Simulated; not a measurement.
## The substitutional impurity Al_Si in SiC (P6_3mc) at charge 0

One charge state (0) of a substitutional impurity in SiC (P6_3mc), run in a cell of 108 host atoms with 1 Si taken out and 1 Al put in.

Main program and level: unnamed code; plane-wave PAW DFT, r2SCAN; relaxation and single points of a defect supercell.

## (1) Starting point

The cell holds 108 atoms: 53 Si, 54 C and 1 Al. Cell: a = 9.236 Å, b = 9.236 Å, c = 15.108 Å, α = 90.0°, β = 90.0°, γ = 120.0°. It derives from SiC (space group P6_3mc). Nearest the centre at fractional (0.667, 0.667, 0.500): Al101 at 0.00 Å, C71 at 1.89 Å, C107 at 1.89 Å, C59 at 1.89 Å, C104 at 1.89 Å, Si77 at 3.08 Å, Si53 at 3.08 Å, Si5 at 3.08 Å.

Screening for the image-charge correction: ε∞ = (7.09, 7.09, 7.35), ε0 = (10.43, 10.43, 10.95), computed on the host (DFPT, PBEsol, on the r2SCAN cell), and a cell off the functional's own equilibrium shifts the ionic part.

The cell's shortest repeat is 9.2 Å.

The run is spin-polarised, with the moment locked to 1 μB.

## (2) Relaxation, r2SCAN

Random displacements of about 0.05 Å break the site symmetry at the start, so that the relaxation can reach a distorted minimum if there is one. Forces are taken at one point at (¼, ¼, ¼). The electron count is odd, so at least one spin is unpaired; this run locks the moment at 1 μB.

File q0_M1.relax/input.yaml:

```yaml
crystal:
  lattice:
    - [3.07866498, 0.0, 0.0]
    - [-1.53933249, 2.66620208, 0.0]
    - [0.0, 0.0, 15.1078644]
  atoms:
    - { symbol: Si, position: [0.33333333, 0.66666667, 0.8329854] }
    - { symbol: Si, position: [0.66666667, 0.33333333, 0.3329854] }
    - { symbol: Si, position: [0.66666667, 0.33333333, 0.66650102] }
    - { symbol: Si, position: [0.33333333, 0.66666667, 0.16650102] }
    - { symbol: Si, position: [0.0, 0.0, 0.49972248] }
    - { symbol: Si, position: [0.0, 0.0, 0.99972248] }
    - { symbol: C, position: [0.0, 0.0, 0.87436694] }
    - { symbol: C, position: [0.0, 0.0, 0.37436694] }
    - { symbol: C, position: [0.33333333, 0.66666667, 0.70799668] }
    - { symbol: C, position: [0.66666667, 0.33333333, 0.20799668] }
    - { symbol: C, position: [0.66666667, 0.33333333, 0.54152848] }
    - { symbol: C, position: [0.33333333, 0.66666667, 0.04152848] }
  supercell: [3, 3, 1]
  defects: [{ substitution: { at: 100, symbol: Al } }]
basis:
  ecutwfc: 500
  xc_grid: 2
hamiltonian:
  xc: r2scan
  pseudopotentials: { kind: paw, paw: { folder: soft_1 } }
kpoints:
  mp_grid: { grid: [1, 1, 1], shift: [0.25, 0.25, 0.25] }
magnetization:
  spin_polarized: true
  initial_magnetization: 1
  spin_locking: { lock_magnetization: hard }
scf:
  occupations: { method: fixed }
  max_iter: 100
output:
  forces: true
  charged_corrections:
    epsilon: [7.09, 7.09, 7.35]
    static_epsilon: [10.43, 10.43, 10.95]
relax:
  f_tol: 0.02
  max_steps: 80
  random_displacement: { amplitude: 0.05, seed: 4908 }
checkpoint:
  write: "../q0_M1.relax.run"
  compress: false
  write_wavefunctions: true
  write_every: 100000
```

Launch:

```sh
$ dft run input.yaml --threads 4 --pin off --max-ram 15073MiB --backend cpu --events-out ev --progress --plain --runs-dir out
```

Numbers of over 12 decimals in the logs are rounded to 6 here.

What it wrote:

```text
[... repeated set-up lines and file paths are left out, and long positions are rounded to six places ...]
Warning: This run holds its total moment fixed (magnetization.spin_locking.lock_magnetization: hard) and mixes its density by anderson or broyden (scf.mixing.algorithm, typed or taken by auto). [...]
Engine: dft, aarch64-unknown-linux-gnu
Pseudopotentials: kind: paw
Pseudopotential: Si, paw, valence charge 4, recommended cutoff 500 eV (meta_gga), soft_1/Si.paw
Pseudopotential: C, paw, valence charge 4, recommended cutoff 500 eV (meta_gga), soft_1/C.paw
Pseudopotential: Al, paw, valence charge 3, recommended cutoff 500 eV (meta_gga), soft_1/Al.paw
Functional definition: r2SCAN
  parameter k0 = 0.174
  parameter k1 = 0.065
  parameter a1 = 4.9479
  exchange = r2scan_x(k0 = k0, k1 = k1, a1 = a1)
  correlation = r2scan_c
Crystal: 108 atoms, lattice volume = 1116.095 Å³
Basis set: ecut = 500 eV, 28399 PW (Γ), exchange–correlation on 144×144×240 points (8 copies of the dense FFT grid, shifted against one another)
Bands: 324, of which v1, the nominal top of the filled ones, is band 216 counted from 1 (215 counted from 0)
Symmetry: 1 space group operations
k-points: 1
Non-local potential: Si, projectors of the file, l = 0: 2, l = 1: 2, l = 2: 1
Non-local potential: C, projectors of the file, l = 0: 2, l = 1: 2, l = 2: 1
Non-local potential: Al, projectors of the file, l = 0: 2, l = 1: 2, l = 2: 1
PAW form: soft (Blöchl's): semilocal exchange-correlation on the pseudo side does not see the compensation charge
PAW frozen core: Si, regenerated for the run's functional (the file was generated under x = pbe(κ = 0.804, μ = 0.219515), c = pbe(β = 0.066725))
PAW frozen core: C, regenerated for the run's functional (the file was generated under x = pbe(κ = 0.804, μ = 0.219515), c = pbe(β = 0.066725))
PAW frozen core: Al, regenerated for the run's functional (the file was generated under x = pbe(κ = 0.804, μ = 0.219515), c = pbe(β = 0.066725))
PAW one-centre angular grid: Si, 302 points (default); XC on 160 Gauss nodes
PAW one-centre angular grid: C, 302 points (default); XC on 219 of its mesh's 2255 points in the sphere
PAW one-centre angular grid: Al, 302 points (default); XC on 160 Gauss nodes
Initial density: superposition of atomic densities (chi_scale 0.1, normalization cell, long waves kept (reshape's long-wave potential 0.18 eV rms))
Starting moments: Σ|m| = 1 μB on 108 of 108 sites
Initial wavefunctions: pseudopotential atomic-orbital guess
Functional: x = r2scan, c = r2scan; τ floored in thin density (d = 2e-4 eV/Å³)
SCF iter   1: F=—  HF=-48105.764409 eV  |F-HF|=—  |Δ(HF+E_count)|=         —  Δρ=7.25e-2 (↑7.25e-2 ↓7.17e-2)  dr2=2.95e2  dr2_τ=7.49e0  dr2_m=8.64e-3  M=1.000 μB ∫|m|=1.003 μB  β_m=1.20  ethr=3.10e-3  ⟨swp⟩=5.0  Hψ=2218  notcnv=0  defer=210
preconditioner: auto → Resta (q_TF=auto, 2.328 Å⁻¹)  ε∞=3.8  [insulator: Δε(μ)=0.088 eV  Ē_g=13.722 eV  n_scr=244 (ndim 8)  ℏωp=23.1 eV  f_vac=0.000  ε∞_Penn≈3.8]
spin=Collinear: Resta preconditioning applied to the charge; magnetization (m = ρ↑ − ρ↓) channel mixes plain (no charge-response kernel on spin).
SCF iter   2: F=—  HF=-48047.828051 eV  |F-HF|=—  |Δ(HF+E_count)|=    5.79e1  Δρ=4.19e-2 (↑4.19e-2 ↓4.17e-2)  dr2=9.51e1  dr2_τ=3.97e-1  dr2_m=8.10e-3  M=1.000 μB ∫|m|=1.187 μB  β_m=1.20  ethr=3.10e-3  ⟨swp⟩=3.0  Hψ=1110  notcnv=0  defer=211  κ⁻¹=1.0e0(r=1)
SCF iter   3: F=—  HF=-48030.253505 eV  |F-HF|=—  |Δ(HF+E_count)|=    1.76e1  Δρ=1.60e-2 (↑1.59e-2 ↓1.60e-2)  dr2=8.03e0  dr2_τ=3.65e-2  dr2_m=1.05e-2  M=1.000 μB ∫|m|=1.294 μB  β_m=1.20  ethr=3.10e-3  ⟨swp⟩=3.0  Hψ=891  notcnv=0  defer=210  κ⁻¹=6.0e-2(r=2)
SCF iter   4: F=—  HF=-48030.953527 eV  |F-HF|=—  |Δ(HF+E_count)|=   7.00e-1  Δρ=1.06e-2 (↑1.06e-2 ↓1.05e-2)  dr2=2.93e0  dr2_τ=1.54e-2  dr2_m=4.85e-4  M=1.000 μB ∫|m|=1.218 μB  β_m=1.20  ethr=1.86e-3  ⟨swp⟩=3.0  Hψ=911  notcnv=0  defer=213  κ⁻¹=4.3e-3(r=3)
SCF iter   5: F=—  HF=-48031.449397 eV  |F-HF|=—  |Δ(HF+E_count)|=   4.96e-1  Δρ=2.95e-3 (↑1.85e-3 ↓2.95e-3)  dr2=3.33e-1  dr2_τ=2.10e-3  dr2_m=1.26e-2  M=1.000 μB ∫|m|=1.175 μB  β_m=1.20  ethr=6.81e-4  ⟨swp⟩=3.0  Hψ=866  notcnv=0  defer=212  κ⁻¹=3.1e-4(r=4)
SCF iter   6: F=—  HF=-48031.451172 eV  |F-HF|=—  |Δ(HF+E_count)|=   1.77e-3  Δρ=2.44e-3 (↑1.52e-3 ↓2.44e-3)  dr2=2.14e-1  dr2_τ=9.41e-4  dr2_m=6.11e-3  M=1.000 μB ∫|m|=1.174 μB  β_m=1.20  ethr=7.73e-5  ⟨swp⟩=2.0  Hψ=884  notcnv=0  defer=213  κ⁻¹=2.3e-4(r=5)
SCF iter   7: F=—  HF=-48031.448691 eV  |F-HF|=—  |Δ(HF+E_count)|=   2.48e-3  Δρ=1.22e-3 (↑9.85e-4 ↓1.22e-3)  dr2=6.46e-2  dr2_τ=3.18e-4  dr2_m=8.34e-4  M=1.000 μB ∫|m|=1.165 μB  β_m=1.20  ethr=4.96e-5  ⟨swp⟩=2.5  Hψ=885  notcnv=0  defer=213  κ⁻¹=1.3e-4(r=6)
SCF iter   8: F=—  HF=-48031.449910 eV  |F-HF|=—  |Δ(HF+E_count)|=   1.22e-3  Δρ=1.14e-3 (↑5.44e-4 ↓1.14e-3)  dr2=3.81e-2  dr2_τ=3.88e-4  dr2_m=4.26e-3  M=1.000 μB ∫|m|=1.181 μB  β_m=1.20  ethr=1.50e-5  ⟨swp⟩=3.0  Hψ=795  notcnv=0  defer=213  κ⁻¹=2.5e-5(r=7)
SCF iter   9: F=—  HF=-48031.452367 eV  |F-HF|=—  |Δ(HF+E_count)|=   2.46e-3  Δρ=8.13e-4 (↑3.80e-4 ↓8.13e-4)  dr2=1.72e-2  dr2_τ=1.68e-4  dr2_m=1.74e-3  M=1.000 μB ∫|m|=1.189 μB  β_m=1.20  ethr=8.84e-6  ⟨swp⟩=3.0  Hψ=779  notcnv=0  defer=213  κ⁻¹=1.4e-5(r=8)
SCF iter  10: F=—  HF=-48031.453071 eV  |F-HF|=—  |Δ(HF+E_count)|=   7.04e-4  Δρ=2.77e-4 (↑2.73e-4 ↓2.77e-4)  dr2=1.83e-3  dr2_τ=1.37e-5  dr2_m=1.88e-5  M=1.000 μB ∫|m|=1.186 μB  β_m=1.20  ethr=3.98e-6  ⟨swp⟩=3.0  Hψ=842  notcnv=0  defer=213  κ⁻¹=5.0e-6(r=8)
SCF iter  11: F=—  HF=-48031.453093 eV  |F-HF|=—  |Δ(HF+E_count)|=   2.27e-5  Δρ=1.40e-4 (↑1.20e-4 ↓1.40e-4)  dr2=5.13e-4  dr2_τ=4.25e-6  dr2_m=2.35e-5  M=1.000 μB ∫|m|=1.182 μB  β_m=1.20  ethr=4.24e-7  ⟨swp⟩=2.0  Hψ=975  notcnv=0  defer=213  κ⁻¹=4.9e-5(r=8)
SCF iter  12: F=—  HF=-48031.453299 eV  |F-HF|=—  |Δ(HF+E_count)|=   2.06e-4  Δρ=2.52e-5 (↑2.26e-5 ↓2.52e-5)  dr2=1.89e-5  dr2_τ=2.53e-7  dr2_m=1.23e-6  M=1.000 μB ∫|m|=1.182 μB  β_m=1.20  ethr=1.19e-7  ⟨swp⟩=2.0  Hψ=872  notcnv=0  defer=213  κ⁻¹=9.0e-6(r=8)
SCF iter  13: F=—  HF=-48031.453303 eV  |F-HF|=—  |Δ(HF+E_count)|=   3.79e-6  Δρ=1.59e-5 (↑1.27e-5 ↓1.59e-5)  dr2=7.30e-6  dr2_τ=4.91e-8  dr2_m=2.50e-7  M=1.000 μB ∫|m|=1.183 μB  β_m=1.20  ethr=2.32e-9  ⟨swp⟩=4.0  Hψ=1762  notcnv=0  κ⁻¹=2.1e-5(r=8)
SCF iter  14: F=-48031.453300 eV  HF=-48031.453300 eV  |F-HF|=3.21e-7  |Δ(HF+E_count)|=   2.34e-6  Δρ=6.84e-6 (↑6.63e-6 ↓6.84e-6)  dr2=1.20e-6  dr2_τ=1.24e-8  dr2_m=3.52e-8  M=1.000 μB ∫|m|=1.183 μB  ethr=1.69e-9  ⟨swp⟩=3.5  Hψ=1517  notcnv=0
SCF 1 converged in 14 iterations: F = -48031.453300 eV  dr2 = 1.20e-6
[...]
SCF iter   2: F=—  HF=-48035.684268 eV  |F-HF|=—  |Δ(HF+E_count)|=   6.23e-5  Δρ=1.39e-4 (↑1.32e-4 ↓1.39e-4)  dr2=8.99e-4  dr2_τ=1.04e-6  dr2_m=9.94e-7  M=1.000 μB ∫|m|=1.176 μB  β_m=1.20  ethr=4.17e-7  ⟨swp⟩=2.0  Hψ=685  notcnv=0  defer=212  κ⁻¹=1.0e0(r=1)
SCF iter   3: F=—  HF=-48035.684045 eV  |F-HF|=—  |Δ(HF+E_count)|=   2.23e-4  Δρ=6.61e-5 (↑6.61e-5 ↓6.39e-5)  dr2=1.73e-4  dr2_τ=6.87e-7  dr2_m=2.88e-6  M=1.000 μB ∫|m|=1.176 μB  β_m=1.20  ethr=2.09e-7  ⟨swp⟩=2.5  Hψ=806  notcnv=0  defer=212  κ⁻¹=2.5e-1(r=2)
SCF iter   4: F=—  HF=-48035.684083 eV  |F-HF|=—  |Δ(HF+E_count)|=   3.79e-5  Δρ=3.86e-5 (↑3.70e-5 ↓3.86e-5)  dr2=7.16e-5  dr2_τ=1.47e-7  dr2_m=3.28e-7  M=1.000 μB ∫|m|=1.176 μB  β_m=1.20  ethr=4.01e-8  ⟨swp⟩=2.5  Hψ=814  notcnv=0  defer=208  κ⁻¹=2.1e-2(r=3)
SCF iter   5: F=—  HF=-48035.683624 eV  |F-HF|=—  |Δ(HF+E_count)|=   4.58e-4  Δρ=2.16e-5 (↑1.32e-5 ↓2.16e-5)  dr2=1.34e-5  dr2_τ=1.74e-7  dr2_m=1.44e-6  M=1.000 μB ∫|m|=1.176 μB  β_m=1.20  ethr=1.66e-8  ⟨swp⟩=2.0  Hψ=819  notcnv=0  defer=206  κ⁻¹=2.7e-3(r=4)
SCF iter   6: F=—  HF=-48035.683626 eV  |F-HF|=—  |Δ(HF+E_count)|=   1.90e-6  Δρ=1.03e-5 (↑9.10e-6 ↓1.03e-5)  dr2=3.37e-6  dr2_τ=1.84e-8  dr2_m=6.24e-8  M=1.000 μB ∫|m|=1.176 μB  β_m=1.20  ethr=3.12e-9  ⟨swp⟩=2.0  Hψ=828  notcnv=0  defer=206  κ⁻¹=6.8e-4(r=5)
SCF iter   7: F=—  HF=-48035.683627 eV  |F-HF|=—  |Δ(HF+E_count)|=   6.71e-7  Δρ=4.62e-6 (↑3.79e-6 ↓4.62e-6)  dr2=6.15e-7  dr2_τ=5.78e-9  dr2_m=2.34e-8  M=1.000 μB ∫|m|=1.176 μB  β_m=1.20  ethr=7.82e-10  ⟨swp⟩=2.0  Hψ=816  notcnv=0  defer=206  κ⁻¹=1.3e-4(r=6)
SCF iter   8: F=—  HF=-48035.683627 eV  |F-HF|=—  |Δ(HF+E_count)|=   9.82e-8  Δρ=2.54e-6 (↑2.28e-6 ↓2.54e-6)  dr2=1.90e-7  dr2_τ=1.09e-9  dr2_m=3.51e-9  M=1.000 μB ∫|m|=1.176 μB  β_m=1.20  ethr=1.43e-10  ⟨swp⟩=2.5  Hψ=757  notcnv=0  defer=206  κ⁻¹=6.0e-5(r=7)
SCF iter   9: F=—  HF=-48035.683627 eV  |F-HF|=—  |Δ(HF+E_count)|=   5.44e-8  Δρ=7.46e-7 (↑6.70e-7 ↓7.46e-7)  dr2=1.07e-8  dr2_τ=2.59e-10  dr2_m=1.77e-9  M=1.000 μB ∫|m|=1.176 μB  β_m=1.20  ethr=2.32e-11  ⟨swp⟩=4.0  Hψ=1652  notcnv=0  κ⁻¹=1.2e-5(r=8)
SCF iter  10: F=-48035.683627 eV  HF=-48035.683627 eV  |F-HF|=1.48e-9  |Δ(HF+E_count)|=   1.07e-8  Δρ=3.61e-7 (↑3.16e-7 ↓3.61e-7)  dr2=3.62e-9  dr2_τ=3.06e-11  dr2_m=1.10e-10  M=1.000 μB ∫|m|=1.176 μB  ethr=2.49e-12  ⟨swp⟩=3.0  Hψ=1336  notcnv=0
SCF 7 converged in 10 iterations: F = -48035.683627 eV  dr2 = 3.62e-9
relax step   7: F+E_penalty+E_count = -48035.68362709 eV  Δ(F+E_penalty+E_count) = -7.612e-4 eV  max|allowed force component| = 6.535e-3 eV/Å  Δτ_max = 0.0033 Å  (10 SCF iters, accepted)
NSCF: frozen V_eff on 1 k-points
the band table was solved once a step of the walk had ended and its energy, with any forces and stress, was formed, with the checks that follow a solve (3414 applications of the Hamiltonian). They found nothing against the state; [...]
iter 1 solved again at ethr=1.00e-12 eV; its pass at ethr=3.10e-3 eV (dr2=3.61e-9 eV) is discarded
SCF iter   1: F=—  HF=-48035.683627 eV  |F-HF|=—  |Δ(HF+E_count)|=         —  Δρ=3.60e-7 (↑3.16e-7 ↓3.60e-7)  dr2=3.62e-9  dr2_τ=3.05e-11  dr2_m=1.08e-10  M=1.000 μB ∫|m|=1.176 μB  β_m=1.20  ethr=1.00e-12  ⟨swp⟩=2.5  Hψ=2217  notcnv=0
SCF iter   2: F=-48035.683627 eV  HF=-48035.683627 eV  |F-HF|=1.01e-9  |Δ(HF+E_count)|=   1.14e-9  Δρ=2.47e-7 (↑2.39e-7 ↓2.47e-7)  dr2=1.90e-9  dr2_τ=1.04e-11  dr2_m=5.35e-12  M=1.000 μB ∫|m|=1.176 μB  ethr=1.00e-12  ⟨swp⟩=2.0  Hψ=1014  notcnv=0
SCF 8 converged in 2 iterations: F = -48035.683627 eV  dr2 = 1.90e-9
NSCF: frozen V_eff on 1 k-points
the band table was solved once a step of the walk had ended and its energy, with any forces and stress, was formed, with the checks that follow a solve (2103 applications of the Hamiltonian). They found nothing against the state; [...]
SCF converged after 2 iterations
Stability not checked: this state was not tested for a lower state beside it, because the mixer in use, unlike msr1, does not test its closes by its own steps (another_mixer; see scf.mixing.algorithm and scf.lower_state_search)
Magnetization: 1.0000 μB (216.0000 up, 215.0000 down)
Absolute magnetization: 1.1799 μB (∫|ρ↑−ρ↓|, with the PAW one-centre terms)
Spin contamination: 0.0019 ħ² per cell (⟨S²⟩ above its minimum at these occupations)
Per-site moments (μB) at R_I (Å): [(4.280473061398045e-6, 0.776639), (0.000221913, 0.776716), (-0.000171603, 0.777703), [... 105 left out ...]
Free energy (F): -48035.683627 eV
Harris-Foulkes:  -48035.683627 eV  (|F-HF|=1.01e-9)
Internal energy: -48035.683627 eV  (E = F + TS)
E sigma→0 (E₀):  -48035.683627 eV
Fermi energy:    9.120797 (↑ 9.120797, ↓ 9.093889) eV
--- Per-component energies (eV) ---
  E_band       = 1356.765710
  E_kinetic    = 7192.649449
  E_local      = -5151.875408  (includes V_loc(G=0)·N_el)
  E_nonlocal   = 2370.073106
  E_hartree    = 1750.534172
  E_xc         = -5461.146356
  E_vxc        = -6343.533728  (∫ρ·V_xc dr)
  E_paw        = -33431.421195  (= ΣΔE_a)
  E_vpaw       = -506.821941  (= ΣTr[D̂ρ^β])
  E_aug_tail   = 0.000785  (compensation charges beyond the density's cutoff)
  E_vtau       = 295.205038  (kinetic-family band-sum trace: ∫τ·v_τ [+ j·A + Jᵃ·Aᵃ] dr)
  E_ewald      = -15299.049327
  E_core_change = -5.448852  (= ΣΔE_core)
  E_smearing   = -0.000000  (= −TS)
  E_closure    = 0.000000  (closes the sum)
  Σ components = -48035.683627   (vs F -48035.683627, Δ=0.00e0)
--- Forces (eV/Å), atoms counted from 1 ---
  atom   1  Si    -0.00043670     0.00031190    -0.00221035
  atom   2  Si     0.00113621    -0.00220341     0.00104335
  [... 2 atoms left out ...]
  atom   5  Si    -0.00192753    -0.00277947    -0.00029055
  [... 47 atoms left out ...]
  atom  53  Si    -0.00336125    -0.00563147    -0.00003297
  [... 5 atoms left out ...]
  atom  59  C      0.00296677    -0.00295325    -0.00367137
  [... 5 atoms left out ...]
  atom  65  Si     0.00012291    -0.00088657    -0.00079950
  [... 5 atoms left out ...]
  atom  71  C     -0.00098840     0.00236850    -0.00534061
  [... 5 atoms left out ...]
  atom  77  Si    -0.00039963    -0.00097891    -0.00102170
  [... 11 atoms left out ...]
  atom  89  Si    -0.00072650    -0.00550381     0.00054887
  [... 11 atoms left out ...]
  atom 101  Al    -0.00276100     0.00653444    -0.00270471
  [... 2 atoms left out ...]
  atom 104  C     -0.00030410     0.00126743    -0.00342371
  [... 2 atoms left out ...]
  atom 107  C      0.00226652     0.00357550    -0.00240492
  [... 1 atom left out ...]
  max |Σ_I F_I| component: 7.33e-2 eV/Å
--- Band table (eV) ---
  k-point 0 ↑: bands = ["-6.4662", "-6.1792", "-6.0023", "-5.9514", [... 316 left out ...] "18.1091", "18.1311", "18.1519", "18.1926"]
  k-point 0 ↓: bands = ["-6.4553", "-6.1646", "-5.9889", "-5.9413", [... 316 left out ...] "18.1199", "18.1432", "18.1608", "18.2054"]
--- Relaxed structure (7 steps of the walk, 6 accepted, 0 SCFs on fresh bases) ---
  F+E_penalty+E_count = -48035.68362709 eV   max|allowed force component| = 6.535e-3 eV/Å
  atoms:
    - { symbol: Si, position: [0.111928, 0.221310, 0.832822] }
    - { symbol: Si, position: [0.221674, 0.112252, 0.332881] }
    [... 2 atoms left out ...]
    - { symbol: Si, position: [0.000260, -0.000562, 0.499929] }
    [... 47 atoms left out ...]
    - { symbol: Si, position: [0.334202, 0.333234, 0.500000] }
    [... 5 atoms left out ...]
    - { symbol: C, position: [0.550072, 0.436056, 0.543617] }
    [... 5 atoms left out ...]
    - { symbol: Si, position: [0.332721, 0.666762, 0.499199] }
    [... 5 atoms left out ...]
    - { symbol: C, position: [0.549093, 0.784473, 0.543630] }
    [... 5 atoms left out ...]
    - { symbol: Si, position: [0.666279, 0.000725, 0.499290] }
    [... 11 atoms left out ...]
    - { symbol: Si, position: [0.665314, 0.334162, 0.499841] }
    [... 11 atoms left out ...]
    - { symbol: Al, position: [0.667117, 0.665809, 0.498709] }
    [... 2 atoms left out ...]
    - { symbol: C, position: [0.665604, 0.668525, 0.368545] }
    [... 2 atoms left out ...]
    - { symbol: C, position: [0.897892, 0.783605, 0.543631] }
    [... 1 atom left out ...]
```

Wall time 10 min (4 threads of Arm Neoverse V1, shared host); peak memory 5.3 GiB.

Relaxation path:

| step | energy less that of the first step (eV) | largest force component (eV/Å) |
| --- | --- | --- |
| 1 | 0.0000 | 3.8742 |
| 2 | -3.1142 | 1.5704 |
| 3 | -4.2130 | 0.1657 |
| 4 | -4.2230 | 0.1215 |
| 5 | -4.2296 | 0.0474 |
| 6 | -4.2286 | 0.1228 |
| 7 | -4.2303 | 0.0065 |

Relaxation step 6 was tried and not accepted.

The atoms that moved most (Å, from the sites as typed, ahead of the random displacement):

| atom | dx | dy | dz | length |
| --- | --- | --- | --- | --- |
| C71 | -0.091 | 0.053 | 0.034 | 0.111 |
| C104 | -0.019 | 0.015 | -0.086 | 0.089 |
| C107 | 0.056 | 0.046 | 0.034 | 0.080 |
| C59 | -0.012 | -0.067 | 0.033 | 0.076 |
| Si50 | -0.014 | 0.016 | -0.011 | 0.024 |
| C33 | 0.014 | -0.001 | 0.019 | 0.023 |
| C70 | -0.015 | 0.009 | -0.015 | 0.023 |
| Si98 | -0.019 | 0.009 | -0.010 | 0.023 |

The largest force component ends at 0.0065 eV/Å, within the tolerance of 0.02 eV/Å. The energy fell by 4.23 eV, counted from the randomly displaced start.

Neighbours of Al101 at the end:

| atom | distance (Å) |
| --- | --- |
| C59 | 1.959 |
| C104 | 1.967 |
| C107 | 1.967 |
| C71 | 2.011 |
| Si89 | 3.055 |
| Si29 | 3.057 |
| Si50 | 3.067 |
| Si98 | 3.072 |
| Si53 | 3.073 |
| Si5 | 3.079 |
| Si65 | 3.093 |
| Si62 | 3.095 |
| Si51 | 3.096 |
| Si77 | 3.097 |
| Si63 | 3.097 |
| Si99 | 3.099 |

(Part 1 of 2 ends here.)

[Logs are printed without paths, hosts, clocks, repeated set-up lines and the standing remarks that a program may print on its own settings, such as how far it seeks lower states.]

[Hosts, paths, dates, database ids (printed as entryN), source tags and the programs' standing remarks are cut or masked in the printed files.]

[A defect's name tells the site on which it was built; relaxed atoms can leave that site.]

[For some hosts the program warned that the k-mesh of the response run may be too coarse for force constants and the static dielectric constant; such warnings are not shown here.]
